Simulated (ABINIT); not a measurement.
# Selenium (P3_121, 3 atoms a cell): a self-consistent loop beyond G0W0, cycle by cycle, part 2 of 2

Aim: iterate the self-energy on Selenium (P3_121, 3 atoms a cell) and follow the gap from cycle to cycle.

ABINIT 10.8.3; PBE and many-body steps on it, plane waves. Known limits of the many-body steps: not at the basis limit; no spin-orbit coupling; coarse k mesh.

So far. Step 11 (QSGW, cycle 3): Against the cycle before, the gap moves by +0.056 eV.

## (14) QSGW, cycle 4

This step: QSGW on PBE, plane waves, norm-conserving pseudopotentials.

Input file run.abi:

```
acell 3*1.0 Angstrom
rprim 
  4.366199999998 0.000000000000 0.000000000000
  -2.183099999999 3.781240118002 0.000000000000
  0.000000000000 0.000000000000 4.953600000000
ntypat 1
znucl 34
natom 3
typat 1 1 1
xred 
  0.225400000000 -0.000000000000 0.333333333333
  -0.000000000000 0.225400000000 0.666666666667
  0.774600000000 0.774600000000 0.000000000000
pp_dirpath "pseudos"
pseudos "Se.upf"
ecut 48
ngkpt 3 3 2
nshiftk 1
shiftk 0 0 0
kptopt 1
chksymbreak 0
istwfk *1
occopt 1
irdwfk 1
optdriver 4
nband 97
gwcalctyp 28
ecutsigx 48
symsigma 0
nkptgw 6
kptgw 
  0.0000000000 0.0000000000 0.0000000000
  0.3333333333 0.0000000000 0.0000000000
  0.3333333333 0.3333333333 0.0000000000
  0.0000000000 0.0000000000 0.5000000000
  0.3333333333 0.0000000000 0.5000000000
  0.3333333333 0.3333333333 0.5000000000
bdgw 
  31 53
  31 53
  31 53
  31 53
  31 53
  31 53
ecuteps 4
irdscr 1
ppmodel 1
irdqps 1
rhoqpmix 0.3
indata_prefix "in"
outdata_prefix "out"
tmpdata_prefix "tmp"
```

Command:

```console
$ OMP_NUM_THREADS=1 mpirun -n 4 abinit run.abi > log
```

The job ended after 2 min (4 MPI ranks of Intel Xeon 6975P-C (Granite Rapids), shared host; peak memory 2.5 GiB).

Numbers from this step:

```
quasiparticle gap on the mesh                         : 2.133 eV
gap of the density functional on the mesh             : 1.265 eV
k of the valence top                                  : 0.3333, 0.3333, 0.5
k of the conduction bottom                            : 0, 0, 0.5
least direct quasiparticle gap on the computed points : 2.147 eV
```

Against the cycle before, the gap moves by +0.026 eV.

## (15) Screening, 3×3×2 mesh, 97 bands, screening to 108.8 eV

This step: RPA screening on PBE, plane waves, norm-conserving pseudopotentials.

Input file run.abi:

```
acell 3*1.0 Angstrom
rprim 
  4.366199999998 0.000000000000 0.000000000000
  -2.183099999999 3.781240118002 0.000000000000
  0.000000000000 0.000000000000 4.953600000000
ntypat 1
znucl 34
natom 3
typat 1 1 1
xred 
  0.225400000000 -0.000000000000 0.333333333333
  -0.000000000000 0.225400000000 0.666666666667
  0.774600000000 0.774600000000 0.000000000000
pp_dirpath "pseudos"
pseudos "Se.upf"
ecut 48
ngkpt 3 3 2
nshiftk 1
shiftk 0 0 0
kptopt 1
chksymbreak 0
istwfk *1
occopt 1
irdwfk 1
optdriver 3
nband 97
ecuteps 4
inclvkb 2
awtr 1
symchi 1
gwcalctyp 28
mbpt_sciss 1.028 eV
nqptdm 1
qptdm 
  0 0 0
indata_prefix "in"
outdata_prefix "out"
tmpdata_prefix "tmp"
```

Run time: 22 s. Hardware: 4 MPI ranks; peak memory 1.7 GiB.

This step gave:

* ε∞ with local fields, on this mesh, along the program's q direction: 11.42
* the same without local fields: 12.89
* plasma frequency: 34.84 eV
* plane waves in the screening matrix: 225

This screening uses the functional's bands under a rigid shift, the mean opening of the cycle before.

## (16) Screening, 3×3×2 mesh, 97 bands, screening to 108.8 eV

This step: RPA screening on PBE from quasiparticle energies and orbitals, plane waves, norm-conserving pseudopotentials.

Edit run.abi of step 15 so:

```diff
@@ -30,7 +30,11 @@
 symchi 1
+irdqps 1
 gwcalctyp 28
-mbpt_sciss 1.028 eV
-nqptdm 1
+nqptdm 5
 qptdm 
-  0 0 0
+  0.3333333333 0.0000000000 0.0000000000
+  0.3333333333 0.3333333333 0.0000000000
+  0.0000000000 0.0000000000 0.5000000000
+  0.3333333333 0.0000000000 0.5000000000
+  0.3333333333 0.3333333333 0.5000000000
 indata_prefix "in"
```

Input file mrgscr.stdin:

```
2
merged
q0_SCR
out_SCR
1
```

Command:

```console
$ OMP_NUM_THREADS=1 mpirun -n 4 abinit run.abi > log; mrgscr < mrgscr.stdin
```

Elapsed: 26 s, on 4 MPI ranks; peak memory 1.6 GiB; 1.7 min of CPU time.

Numbers from this step:

```
plasma frequency                    : 34.84 eV
plane waves in the screening matrix : 225
```

This screening reads the quasiparticle levels of the cycle before.

## (17) QSGW, cycle 5

This step: QSGW on PBE, plane waves, norm-conserving pseudopotentials.

Edit run.abi of step 16 so:

```diff
@@ -24,12 +24,10 @@
 irdwfk 1
-optdriver 3
+optdriver 4
 nband 97
-ecuteps 4
-inclvkb 2
-awtr 1
-symchi 1
-irdqps 1
 gwcalctyp 28
-nqptdm 5
-qptdm 
+ecutsigx 48
+symsigma 0
+nkptgw 6
+kptgw 
+  0.0000000000 0.0000000000 0.0000000000
   0.3333333333 0.0000000000 0.0000000000
@@ -39,2 +37,14 @@
   0.3333333333 0.3333333333 0.5000000000
+bdgw 
+  31 53
+  31 53
+  31 53
+  31 53
+  31 53
+  31 53
+ecuteps 4
+irdscr 1
+ppmodel 1
+irdqps 1
+rhoqpmix 0.3
 indata_prefix "in"
```

Command:

```console
$ OMP_NUM_THREADS=1 mpirun -n 4 abinit run.abi > log
```

The job ended after 1.9 min (4 MPI ranks; peak memory 2.5 GiB).

Numbers from this step:

```
quasiparticle gap on the mesh                         : 2.147 eV
gap of the density functional on the mesh             : 1.265 eV
k of the valence top                                  : 0.3333, 0.3333, 0.5
k of the conduction bottom                            : 0, 0, 0.5
least direct quasiparticle gap on the computed points : 2.154 eV
```

Against the cycle before, the gap moves by +0.014 eV.

## (18) Side by side

Times are wall times on 4 MPI ranks of Intel Xeon 6975P-C (Granite Rapids), shared host, good to a factor of about two. A run's time includes the screening step that it read.

| run | mesh | bands | screening cutoff (eV) | DFT gap (eV) | gap on the mesh (eV) | direct (eV) | ε∞ used | time |
| --- | --- | --- | --- | --- | --- | --- | --- | --- |
| G0W0 | 3×3×2 | 97 | 108.8 | 1.265 | 1.916 | 1.916 | 15.65 | 56 s |
| QSGW, cycle 1 | 3×3×2 | 97 | 108.8 | 1.265 | 1.973 | 2.065 | 15.65 | 2.8 min |
| QSGW, cycle 2 | 3×3×2 | 97 | 108.8 | 1.265 | 2.051 | 2.118 | 11.74 | 2.9 min |
| QSGW, cycle 3 | 3×3×2 | 97 | 108.8 | 1.265 | 2.107 | 2.140 | 11.54 | 2.9 min |
| QSGW, cycle 4 | 3×3×2 | 97 | 108.8 | 1.265 | 2.133 | 2.147 | 11.46 | 2.9 min |
| QSGW, cycle 5 | 3×3×2 | 97 | 108.8 | 1.265 | 2.147 | 2.154 | 11.42 | 2.7 min |

## (19) Results

```json
{
  "G0W0": "1.916 eV",
  "QSGW, cycle 1": "1.973 eV",
  "QSGW, cycle 2": "2.051 eV",
  "QSGW, cycle 3": "2.107 eV",
  "QSGW, cycle 4": "2.133 eV",
  "QSGW, cycle 5": "2.147 eV",
  "known limits": "not at the basis limit; no spin-orbit coupling; coarse k mesh"
}
```

Only the bands that the input lists are updated; the others, empty or deep, keep the functional's energies or take a rigid shift. QSGW ends at 2.15 eV, +0.23 eV from G0W0, after 5 cycles that took 13 min beside the first screening; the last moved the gap by 0.014 eV. Against experiment, by QSGW, cycle 5: the gap of 2.15 eV lies +0.47 eV from the measured 1.68 eV (electronic, 78 K, 2023); the gap of 2.15 eV lies +0.20 eV from the measured 1.95 ± 0.04 eV (optical, 2017). An exciton line or allowed optical edge lies below the quasiparticle gap by the binding energy; a forbidden edge can push the onset above it. These are gaps on the mesh, at modest bands and cutoff. The calculation has static nuclei and no excitons; a measured gap holds zero-point and thermal motion, which mostly lowers it. Bands and cutoff are finite, so the gap is not at the basis limit. The miss can reach some tenths of an eV and take either sign; the mesh is an error of its own. A denser mesh or path gives a starting gap of 1.04 eV: the GW mesh misses a band edge, so its gaps are not the fundamental one. The 3×3×2 mesh is coarse for this cell, which bears on the long-range parts of exchange and screening. In the updated screening the q = 0 part is built from Kohn-Sham bands under a rigid shift, the other q from the quasiparticle levels. The many-body steps are scalar-relativistic: spin-orbit coupling is not in them.

[Paths, hosts, dates, memory and timing lines, banners, echoed tables and standing remarks are left out of the program output.]

[Logs are printed without paths, hosts, clocks, repeated set-up lines and the standing remarks that a program may print on its own settings, such as how far it seeks lower states.]

[Runs of the session that timed out or met a known fault of the program may be left out.]

[Hosts, paths, dates, database ids (printed as entryN), source tags and the programs' standing remarks are cut or masked in the printed files.]

[G0W0 gaps are taken among the corrected bands and points alone; a level outside them can change the order at an edge.]

[Where the unnamed code stands beside ABINIT at settings called matched, ABINIT's density can come from a denser mesh and the files from another edition; pairs whose starting gaps differed by over 0.03 eV were left out, so agreement reads better than it is.]
